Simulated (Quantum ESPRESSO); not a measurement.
# KMgF3 (Pm-3m): functionals and potentials for phonons

How much do the vibrations of KMgF3 (Pm-3m) move from one level of theory to another?

Calculated with Quantum ESPRESSO 7.5; DFT LDA, scalar-relativistic, plane waves, PseudoDojo norm-conserving pseudopotentials.

Most raw output is cut from this account.

### Step 1. The starting structure

The structure is cubic, space group Pm-3m (No. 221). The conventional cell has a = 3.986 Å, b = 3.986 Å, c = 3.986 Å, α = 90.00°, β = 90.00°, γ = 90.00°. K has 12 F at 2.82 Å nearest. Nearest to Mg lie 6 F at 1.99 Å. F has 2 Mg at 1.99 Å and 4 K at 2.82 Å nearest. Farther neighbours and most contacts between anions are not listed.

### Step 2. A first look

A cheap run with smearing and empty bands tells whether the crystal has a gap, which decides between fixed occupations and smearing later on.

probe.in reads:

```
&control
   calculation = 'scf'
   prefix = 'x'
   outdir = './tmp'
   pseudo_dir = './pseudo'
   tprnfor = .true.
   tstress = .true.
   verbosity = 'high'
/
&system
   ibrav = 0
   nat = 5
   ntyp = 3
   ecutwfc = 84.0
   occupations = 'smearing'
   smearing = 'gaussian'
   degauss = 0.01
/
&electrons
   conv_thr = 1.0d-07
   mixing_beta = 0.7
   electron_maxstep = 100
/
ATOMIC_SPECIES
 K      39.0983  K.upf
 Mg     24.3050  Mg.upf
 F      18.9984  F.upf
CELL_PARAMETERS angstrom
     3.985900000    0.000000000    0.000000000
     0.000000000    3.985900000    0.000000000
     0.000000000    0.000000000    3.985900000
ATOMIC_POSITIONS crystal
 K      0.500000000   0.500000000   0.500000000
 Mg     0.000000000   0.000000000   0.000000000
 F      0.500000000   0.000000000   0.000000000
 F      0.000000000   0.500000000   0.000000000
 F      0.000000000   0.000000000   0.500000000
K_POINTS automatic
 4 4 4 0 0 0
```

Command:

```sh
> OMP_NUM_THREADS=1 mpirun -n 4 pw.x -nk 4 -in probe.in > probe.out
```

The job ended after 6.2 s (4 MPI ranks of Intel Xeon at 2.70GHz, shared host; 23 s of CPU time).

Read from the output:

* volume per atom: 12.67 Å³
* pressure: -4.569 GPa
* gap on the k-mesh: 6.998 eV

A gap of 7.0 eV opens on this mesh, so the crystal is taken as an insulator; the start stands at -4.6 GPa.

### Step 3. Relaxation

The relaxation runs at a cutoff a fifth above that of the response, since stress converges more slowly with the basis than frequencies do. Forces and stress are brought to rest with tight thresholds.

relax.in reads:

```
&control
   calculation = 'vc-relax'
   prefix = 'x'
   outdir = './tmp'
   pseudo_dir = './pseudo'
   tprnfor = .true.
   tstress = .true.
   forc_conv_thr = 2.0d-05
   etot_conv_thr = 1.0d-07
   nstep = 40
/
&system
   ibrav = 0
   nat = 5
   ntyp = 3
   ecutwfc = 101
   occupations = 'fixed'
   nbnd = 22
/
&electrons
   conv_thr = 1.0d-11
   mixing_beta = 0.7
   electron_maxstep = 100
/
&ions
/
&cell
   press_conv_thr = 0.2
/
ATOMIC_SPECIES
 K      39.0983  K.upf
 Mg     24.3050  Mg.upf
 F      18.9984  F.upf
CELL_PARAMETERS angstrom
     3.985900000    0.000000000    0.000000000
     0.000000000    3.985900000    0.000000000
     0.000000000    0.000000000    3.985900000
ATOMIC_POSITIONS crystal
 K      0.500000000   0.500000000   0.500000000
 Mg     0.000000000   0.000000000   0.000000000
 F      0.500000000   0.000000000   0.000000000
 F      0.000000000   0.500000000   0.000000000
 F      0.000000000   0.000000000   0.500000000
K_POINTS automatic
 6 6 6 0 0 0
```

Command:

```sh
> OMP_NUM_THREADS=1 mpirun -n 4 pw.x -nk 4 -in relax.in > relax.out
```

Wall time 89 s (4 MPI ranks); 5.9 min of CPU time.

Relaxation path:

```tsv
step	energy less that of the first step (eV)	largest force (eV/Å)	pressure (GPa)	volume (Å³)
1	0.0000	0.0000	-4.53	63.33
2	-0.0339	0.0000	-2.93	61.87
3	-0.0551	0.0000	-0.15	59.74
4	-0.0551	0.0000	0.01	59.63
5	-0.0551	0.0000	0.00	59.64
6	-0.0549	0.0000	-0.01	59.64
```

```tsv
conventional cell, symmetrised	before	after	change
a (Å)	3.986	3.907	-2.0 %
b (Å)	3.986	3.907	-2.0 %
c (Å)	3.986	3.907	-2.0 %
volume (Å³/atom)	12.67	11.93	-5.8 %
```

The last row of the table of steps is pw.x's closing run on a basis chosen anew for the final cell, so its energy can jump.

Read from the output:

- volume per atom: 11.93 Å³
- pressure: -0.007000 GPa
- gap on the k-mesh: 7.471 eV

The volume changes by -5.8 % from the cell with which this run began.

### Step 4. Self-consistent run for the response

The response is built on this ground state, so it is converged far tighter than an energy would need. With a gap, occupations are fixed, which also allows the response to an electric field.

scf.in reads:

```
&control
   calculation = 'scf'
   prefix = 'x'
   outdir = './tmp'
   pseudo_dir = './pseudo'
   tprnfor = .true.
   tstress = .true.
/
&system
   ibrav = 0
   nat = 5
   ntyp = 3
   ecutwfc = 84.0
   occupations = 'fixed'
   nbnd = 22
/
&electrons
   conv_thr = 1.0d-12
   mixing_beta = 0.7
   electron_maxstep = 100
/
ATOMIC_SPECIES
 K      39.0983  K.upf
 Mg     24.3050  Mg.upf
 F      18.9984  F.upf
CELL_PARAMETERS angstrom
     3.906930415    0.000000000    0.000000000
     0.000000000    3.906930415    0.000000000
     0.000000000    0.000000000    3.906930415
ATOMIC_POSITIONS crystal
 K      0.500000000   0.500000000   0.500000000
 Mg     0.000000000   0.000000000   0.000000000
 F      0.500000000   0.000000000   0.000000000
 F      0.000000000   0.500000000   0.000000000
 F      0.000000000   0.000000000   0.500000000
K_POINTS automatic
 6 6 6 0 0 0
```

Command:

```sh
> OMP_NUM_THREADS=1 mpirun -n 4 pw.x -nk 4 -in scf.in > scf.out
```

It took 20 s on 4 MPI ranks; 78 s of CPU time.

Read from the output:

| Quantity | Value |
| --- | --- |
| pressure | -0.02 GPa |

The cell stands at -0.02 GPa, close enough for phonons.

### Step 5. Linear response at Γ

At q = 0 one unit cell holds all displacements; symmetry groups them into irreducible representations that are solved one by one. The response to a field gives ε∞ and the Born charges, which polar modes need.

ph.in reads:

```
phonons
&inputph
   prefix = 'x'
   outdir = './tmp'
   fildyn = 'g.dyn'
   tr2_ph = 1.0d-18
   epsil = .true.
/
0.000000000000 0.000000000000 0.000000000000
```

Command:

```sh
> OMP_NUM_THREADS=1 mpirun -n 4 ph.x -nk 4 -in ph.in > ph.out
```

The job ended after 9.2 min (4 MPI ranks; 37 min of CPU time).

Read from the output:

```yaml
miss_of_the_charge_sum_rule: 8.80e-4 e
largest_acoustic_frequency_at_the_zone_centre_before_the_sum_rule: 8.38 cm⁻¹
highest_optical_zone_centre_mode_no_lo_to_term: 516.3 cm⁻¹
lowest_optical_zone_centre_mode: 155.5 cm⁻¹
mean_high_frequency_dielectric_constant: 2.158
largest_born_charge_in_size_third_of_the_trace: 1.990 e
```

Born charge (rows field, columns displacement), before the sum rule (e), principal values of the symmetric part by kind of site:

```tsv
atom	atoms with these values	low	middle	high	mean
K1	1	1.19	1.19	1.19	1.19
Mg2	1	1.99	1.99	1.99	1.99
F3	3	-1.25	-0.97	-0.97	-1.06
```

In full for F3:

```
-1.25  0.00  0.00
 0.00 -0.97  0.00
 0.00  0.00 -0.97
```

High-frequency dielectric tensor:

```
2.16 0.00 0.00
0.00 2.16 0.00
0.00 0.00 2.16
```

The acoustic modes at Γ come out as far as 8.4 cm⁻¹ from zero, where they should vanish, a small numerical error; the Born charges miss their sum rule by 8.8e-4 e, which is good.

### Step 6. Modes with the sum rule

A rigid shift of the crystal must cost nothing, but grids and finite bases break this; the acoustic sum rule is imposed before the matrix is diagonalised again. With Born charges the intensities follow, and the static dielectric tensor.

dynmat.in reads:

```
&input
   fildyn = 'g.dyn'
   asr = 'simple'
   fileig = 'dynmat.eig'
   lperm = .true.
/
```

Command:

```sh
> dynmat.x -in dynmat.in > dynmat.out
```

The job ended after 0.79 s (1 thread).

Read from the output:

| Item | Value |
| --- | --- |
| highest optical zone-centre mode (no LO-TO term) | 516.2 cm⁻¹ |
| lowest optical zone-centre mode | 155.4 cm⁻¹ |
| mean static dielectric constant | 6.639 |

Unit eigenvectors of the mass-weighted matrix after the sum rule; no LO-TO term. Modes at Γ, with each element's share of the kinetic energy:

```tsv
mode	frequency (cm⁻¹)	symmetry	K %	Mg %	F %
1	0.0	acoustic	32	20	47
2	0.0	acoustic	32	20	47
3	0.0	acoustic	32	20	47
4	155.4	T1u	67	5	28
5	155.4	T1u	67	5	28
6	155.4	T1u	67	5	28
7	185.4	T2u	0	0	100
8	185.4	T2u	0	0	100
9	185.4	T2u	0	0	100
10	285.4	T1u	1	41	58
11	285.4	T1u	1	41	58
12	285.4	T1u	1	41	58
13	516.2	T1u	0	33	67
14	516.2	T1u	0	33	67
15	516.2	T1u	0	33	67
```

Displacements in mode 5 (155.4 cm⁻¹), the largest set to 1:
```
K1   0.22 -0.06  1.00
Mg2 -0.08  0.02 -0.36
F3  -0.10  0.03 -0.58
F4  -0.12  0.03 -0.58
F5  -0.12  0.03 -0.44
```

Displacements in mode 12 (285.4 cm⁻¹), the largest set to 1:
```
K1  -0.08 -0.07 -0.11
Mg2  0.72  0.62  1.00
F3   0.45 -0.52 -0.84
F4  -0.61  0.39 -0.84
F5  -0.61 -0.52  0.63
```

Degenerate modes summed, no LO-TO term. Lines of the infrared spectrum (strongest = 100):

```tsv
position (cm⁻¹)	lines merged	label	IR intensity, relative
155	3	T1u	44
185	3	T2u	0.0
285	3	T1u	69
516	3	T1u	100
```

Static dielectric tensor (ions relaxed, fixed cell):

```
6.64 0.00 0.00
0.00 6.64 0.00
0.00 0.00 6.64
```

The rule moves no optical mode by more than 0.3 cm⁻¹.

### Step 7. Modes along a direction of q (1 0 0)

A longitudinal polar mode sets up a macroscopic field that stiffens it; the term hangs on the direction from which q goes to zero.

dynmat.in reads:

```
&input
   fildyn = 'g.dyn'
   asr = 'simple'
   fileig = 'dynmat.eig'
   q(1) = 1.0
   q(2) = 0.0
   q(3) = 0.0
/
```

Command:

```sh
> dynmat.x -in dynmat.in > dynmat.out
```

It took 0.71 s on 1 thread.

Read from the output:

```
highest mode moved by the LO-TO term : 598.9 cm⁻¹
```

Zone-centre frequencies as printed; negative means imaginary. Modes:

```tsv
mode	frequency (cm⁻¹)
1	0
2	0
3	0
4	155.4
5	155.4
6	185.4
7	185.4
8	185.4
9	192.2
10	285.4
11	285.4
12	349.1
13	516.2
14	516.2
15	598.9
```

The field moves 3 modes; the highest of them now lies at 599 cm⁻¹, where the highest that moved away lay at 516.

### Step 8. Relaxation, PBE, PseudoDojo NC

Each level has its own equilibrium cell, and frequencies belong to that cell.

The potential files change with the level, under the same file names as before.

This step: DFT PBE, scalar-relativistic, plane waves, PseudoDojo norm-conserving pseudopotentials (Quantum ESPRESSO 7.5).

relax.in, as its differences from that of step 3:

```diff
@@ -34,5 +34,5 @@
 CELL_PARAMETERS angstrom
-     3.985900000    0.000000000    0.000000000
-     0.000000000    3.985900000    0.000000000
-     0.000000000    0.000000000    3.985900000
+     3.906930415    0.000000000    0.000000000
+     0.000000000    3.906930415    0.000000000
+     0.000000000    0.000000000    3.906930415
 ATOMIC_POSITIONS crystal
```

Command:

```sh
> OMP_NUM_THREADS=1 mpirun -n 4 pw.x -nk 4 -in relax.in > relax.out
```

Run time: 94 s. Hardware: 4 MPI ranks.

Step by step:

```tsv
step	energy less that of the first step (eV)	largest force (eV/Å)	pressure (GPa)	volume (Å³)
1	0.0000	0.0000	9.17	59.64
2	-0.1213	0.0000	4.74	62.47
3	-0.1755	0.0000	0.82	65.68
4	-0.1775	0.0000	0.08	66.40
5	-0.1775	0.0000	0.00	66.48
6	-0.1775	0.0000	0.00	66.48
7	-0.1781	0.0000	0.00	66.48
```

```tsv
conventional cell, symmetrised	before	after	change
a (Å)	3.907	4.051	+3.7 %
b (Å)	3.907	4.051	+3.7 %
c (Å)	3.907	4.051	+3.7 %
volume (Å³/atom)	11.93	13.30	+11.5 %
```

Final coordinates:

```cif
data_structure
_symmetry_space_group_name_H-M 'P 1'
_symmetry_Int_Tables_number 1
_cell_length_a 4.0511
_cell_length_b 4.0511
_cell_length_c 4.0511
_cell_angle_alpha 90.000
_cell_angle_beta 90.000
_cell_angle_gamma 90.000
_cell_volume 66.48
loop_
_atom_site_label
_atom_site_type_symbol
_atom_site_fract_x
_atom_site_fract_y
_atom_site_fract_z
_atom_site_occupancy
K1 K 0.50000 0.50000 0.50000 1
Mg2 Mg 0.00000 0.00000 0.00000 1
F3 F 0.50000 0.00000 0.00000 1
F4 F 0.00000 0.50000 0.00000 1
F5 F 0.00000 0.00000 0.50000 1
```

Read from the output:

- volume per atom: 13.30 Å³
- pressure: 0.004 GPa
- gap on the k-mesh: 6.992 eV

The volume changes by +11.5 % from the cell with which this run began.

### Step 9. Self-consistent run for the response, PBE, PseudoDojo NC

scf.in, as its differences from that of step 4:

```diff
@@ -26,5 +26,5 @@
 CELL_PARAMETERS angstrom
-     3.906930415    0.000000000    0.000000000
-     0.000000000    3.906930415    0.000000000
-     0.000000000    0.000000000    3.906930415
+     4.051101505    0.000000000    0.000000000
+     0.000000000    4.051101505    0.000000000
+     0.000000000    0.000000000    4.051101505
 ATOMIC_POSITIONS crystal
```

Command:

```sh
> OMP_NUM_THREADS=1 mpirun -n 4 pw.x -nk 4 -in scf.in > scf.out
```

Wall time 19 s (4 MPI ranks).

This step gave:

| Item | Value |
| --- | --- |
| pressure | -0.004 GPa |

### Step 10. Linear response at Γ, PBE, PseudoDojo NC

It starts from a fresh copy of the ground state of step 9.

ph.in is that of step 5.

Command:

```sh
> OMP_NUM_THREADS=1 mpirun -n 4 ph.x -nk 4 -in ph.in > ph.out
```

Wall time 9.5 min (4 MPI ranks); 38 min of CPU time.

This step gave:

| Item | Value |
| --- | --- |
| miss of the charge sum rule | 5.00e-4 e |
| largest acoustic frequency at the zone centre before the sum rule | 42.29 cm⁻¹ |
| highest optical zone-centre mode (no LO-TO term) | 428.0 cm⁻¹ |
| lowest optical zone-centre mode | 140.6 cm⁻¹ |
| mean high-frequency dielectric constant | 2.066 |
| largest Born charge in size (third of the trace) | 2.026 e |

Born charge (rows field, columns displacement), before the sum rule (e), principal values of the symmetric part by kind of site:

```tsv
atom	atoms with these values	low	middle	high	mean
K1	1	1.18	1.18	1.18	1.18
Mg2	1	2.03	2.03	2.03	2.03
F3	3	-1.30	-0.96	-0.96	-1.07
```

In full for Mg2:

```
2.03 0.00 0.00
0.00 2.03 0.00
0.00 0.00 2.03
```

The acoustic modes at Γ come out as far as 42.3 cm⁻¹ from zero, where they should vanish, a sizeable error of basis and grid; the Born charges miss their sum rule by 5.0e-4 e, which is good.

### Step 11. Zone-centre analysis, PBE, PseudoDojo NC

dynmat.in reads:

```
&input
   fildyn = 'g.dyn'
   asr = 'simple'
   fileig = 'dynmat.eig'
   lperm = .true.
/
```

Command:

```sh
> dynmat.x -in dynmat.in > dynmat.out
```

It took 0.7 s on 1 thread.

Numbers from this step:

```
highest optical zone-centre mode (no LO-TO term) : 425.0 cm⁻¹
lowest optical zone-centre mode                  : 138.9 cm⁻¹
mean static dielectric constant                  : 7.207
```

Unit eigenvectors of the mass-weighted matrix after the sum rule; no LO-TO term. The modes at Γ (shares of kinetic energy by element, %):

```tsv
mode	frequency (cm⁻¹)	symmetry	K %	Mg %	F %
1	0.0	acoustic	32	20	47
2	0.0	acoustic	32	20	47
3	0.0	acoustic	32	20	47
4	138.9	T1u	67	5	28
5	138.9	T1u	67	5	28
6	138.9	T1u	67	5	28
7	180.4	T2u	0	0	100
8	180.4	T2u	0	0	100
9	180.4	T2u	0	0	100
10	280.9	T1u	1	48	51
11	280.9	T1u	1	48	51
12	280.9	T1u	1	48	51
13	425.0	T1u	0	27	73
14	425.0	T1u	0	27	73
15	425.0	T1u	0	27	73
```

With PBE and PseudoDojo NC the highest optical mode lies at 425 cm⁻¹, -17.7 % from the first level, in a cell 11.5 % larger.

### Step 12. A frozen mode, PBE, PseudoDojo NC

The atoms are moved along one mode, by 0.015 Å at most in any Cartesian component, and the restoring forces give its frequency without the response code: a check of the response kernel of this functional.

frozen.in reads:

```
&control
   calculation = 'scf'
   prefix = 'x'
   outdir = './tmp'
   pseudo_dir = './pseudo'
   tprnfor = .true.
/
&system
   ibrav = 0
   nat = 5
   ntyp = 3
   ecutwfc = 84.0
   occupations = 'fixed'
   nbnd = 22
/
&electrons
   conv_thr = 1.0d-11
   mixing_beta = 0.7
   electron_maxstep = 100
/
ATOMIC_SPECIES
 K      39.0983  K.upf
 Mg     24.3050  Mg.upf
 F      18.9984  F.upf
CELL_PARAMETERS angstrom
     4.051101505    0.000000000    0.000000000
     0.000000000    4.051101505    0.000000000
     0.000000000    0.000000000    4.051101505
ATOMIC_POSITIONS crystal
 K      0.500048303   0.499989195   0.500000000
 Mg    -0.002047930   0.000461500   0.000000000
 F      0.503702697   0.000133118   0.000000000
 F     -0.000590827   0.499165731   0.000000000
 F     -0.000590827   0.000133118   0.500000000
K_POINTS automatic
 6 6 6 0 0 0
```

Command:

```sh
> OMP_NUM_THREADS=1 mpirun -n 4 pw.x -nk 4 -in frozen.in > frozen.out
```

The job ended after 44 s (4 MPI ranks).

Numbers from this step:

```
frequency from the forces      : 428.3 cm⁻¹
frequency from linear response : 425 cm⁻¹
```

The forces give 428.3 cm⁻¹ against 425.0 cm⁻¹ from linear response after the sum rule and 428.0 cm⁻¹ before it; forces and raw response share the error of the grid, so this doesn't settle which value is nearer the converged one.

### Step 13. A frozen mode, PBE, PseudoDojo NC

frozen.in, as its differences from that of step 12:

```diff
@@ -29,7 +29,7 @@
 ATOMIC_POSITIONS crystal
- K      0.500048303   0.499989195   0.500000000
- Mg    -0.002047930   0.000461500   0.000000000
- F      0.503702697   0.000133118   0.000000000
- F     -0.000590827   0.499165731   0.000000000
- F     -0.000590827   0.000133118   0.500000000
+ K      0.499992741   0.500012704   0.503702697
+ Mg     0.000002302  -0.000004604  -0.001287277
+ F      0.500003254  -0.000007160  -0.002140065
+ F      0.000003905   0.499994142  -0.002140065
+ F      0.000003905  -0.000007160   0.498306433
 K_POINTS automatic
```

The job ended after 37 s (4 MPI ranks).

Read from the output:

```yaml
frequency_from_the_forces: 139.6 cm⁻¹
frequency_from_linear_response: 138.9 cm⁻¹
```

The forces give 139.6 cm⁻¹ against 138.9 cm⁻¹ from linear response after the sum rule and 140.6 cm⁻¹ before it.

### Step 14. Modes along a direction of q (0 0 1)

dynmat.in reads:

```
&input
   fildyn = 'g.dyn'
   asr = 'simple'
   fileig = 'dynmat.eig'
   q(1) = 0.0
   q(2) = 0.0
   q(3) = 1.0
/
```

Command:

```sh
> dynmat.x -in dynmat.in > dynmat.out
```

Wall time 0.7 s (1 thread).

Read from the output:

```
highest mode moved by the LO-TO term : 523.6 cm⁻¹
```

Zone-centre frequencies as printed; negative means imaginary. Modes:

```tsv
mode	frequency (cm⁻¹)
1	0
2	0
3	0
4	138.9
5	138.9
6	175.8
7	180.4
8	180.4
9	180.4
10	280.9
11	280.9
12	336.5
13	425
14	425
15	523.6
```

The field moves 3 modes; the highest of them now lies at 524 cm⁻¹, where the highest that moved away lay at 425.

### Step 15. Relaxing the cell and atoms, PBEsol, PseudoDojo NC

The potential files change with the level, under the same file names as before.

This step: DFT PBEsol, scalar-relativistic, plane waves, PseudoDojo norm-conserving pseudopotentials (Quantum ESPRESSO 7.5).

relax.in is that of step 8.

Command:

```sh
> OMP_NUM_THREADS=1 mpirun -n 4 pw.x -nk 4 -in relax.in > relax.out
```

It took 79 s on 4 MPI ranks; 5.2 min of CPU time.

Step by step:

```tsv
step	energy less that of the first step (eV)	largest force (eV/Å)	pressure (GPa)	volume (Å³)
1	0.0000	0.0000	5.16	59.64
2	-0.0391	0.0000	2.81	61.22
3	-0.0572	0.0000	0.52	62.99
4	-0.0580	0.0000	0.03	63.42
5	-0.0580	0.0000	0.00	63.44
6	-0.0580	0.0000	0.00	63.44
7	-0.0582	0.0000	0.01	63.44
```

```tsv
conventional cell, symmetrised	before	after	change
a (Å)	3.907	3.988	+2.1 %
b (Å)	3.907	3.988	+2.1 %
c (Å)	3.907	3.988	+2.1 %
volume (Å³/atom)	11.93	12.69	+6.4 %
```

The relaxed structure:

```
CELL_PARAMETERS angstrom
3.98836 0.00000 0.00000
0.00000 3.98836 0.00000
0.00000 0.00000 3.98836
ATOMIC_POSITIONS crystal
K 0.50000 0.50000 0.50000
Mg 0.00000 0.00000 0.00000
F 0.50000 0.00000 0.00000
F 0.00000 0.50000 0.00000
F 0.00000 0.00000 0.50000
```

This step gave:

```
volume per atom   : 12.69 Å³
pressure          : 0.005 GPa
gap on the k-mesh : 7.151 eV
```

The volume changes by +6.4 % from the cell with which this run began.

### Step 16. Ground state, PBEsol, PseudoDojo NC

scf.in, as its differences from that of step 9:

```diff
@@ -26,5 +26,5 @@
 CELL_PARAMETERS angstrom
-     4.051101505    0.000000000    0.000000000
-     0.000000000    4.051101505    0.000000000
-     0.000000000    0.000000000    4.051101505
+     3.988355503    0.000000000    0.000000000
+     0.000000000    3.988355503    0.000000000
+     0.000000000    0.000000000    3.988355503
 ATOMIC_POSITIONS crystal
```

Command:

```sh
> OMP_NUM_THREADS=1 mpirun -n 4 pw.x -nk 4 -in scf.in > scf.out
```

Elapsed: 13 s, on 4 MPI ranks.

Read from the output:

```yaml
pressure: -0.004 GPa
```

### Step 17. Zone-centre response, PBEsol, PseudoDojo NC

It starts from a fresh copy of the ground state of step 16.

ph.in is that of step 10.

Command:

```sh
> OMP_NUM_THREADS=1 mpirun -n 4 ph.x -nk 4 -in ph.in > ph.out
```

The job ended after 11 min (4 MPI ranks).

This step gave:

```
miss of the charge sum rule                                       : 1.30e-4 e
largest acoustic frequency at the zone centre before the sum rule : 17.52 cm⁻¹
highest optical zone-centre mode (no LO-TO term)                  : 463.6 cm⁻¹
lowest optical zone-centre mode                                   : 143.0 cm⁻¹
mean high-frequency dielectric constant                           : 2.115
largest Born charge in size (third of the trace)                  : 2.007 e
```

Born charge (rows field, columns displacement), before the sum rule (e), principal values of the symmetric part by kind of site:

```tsv
atom	atoms with these values	low	middle	high	mean
K1	1	1.19	1.19	1.19	1.19
Mg2	1	2.01	2.01	2.01	2.01
F3	3	-1.28	-0.96	-0.96	-1.07
```

In full for F3:

```
-1.28  0.00  0.00
 0.00 -0.96  0.00
 0.00  0.00 -0.96
```

The acoustic modes at Γ come out as far as 17.5 cm⁻¹ from zero, where they should vanish, a sizeable error of basis and grid or of the response kernel of this functional; the Born charges miss their sum rule by 1.3e-4 e, which is good.

(Continued in part 2 of 2.)

[Host names and launcher messages were left out of these logs when they were recorded.]

[Logs are printed without paths, hosts, clocks, repeated set-up lines and the standing remarks that a program may print on its own settings, such as how far it seeks lower states.]

[Hosts, paths, dates, database ids (printed as entryN), source tags and the programs' standing remarks are cut or masked in the printed files.]
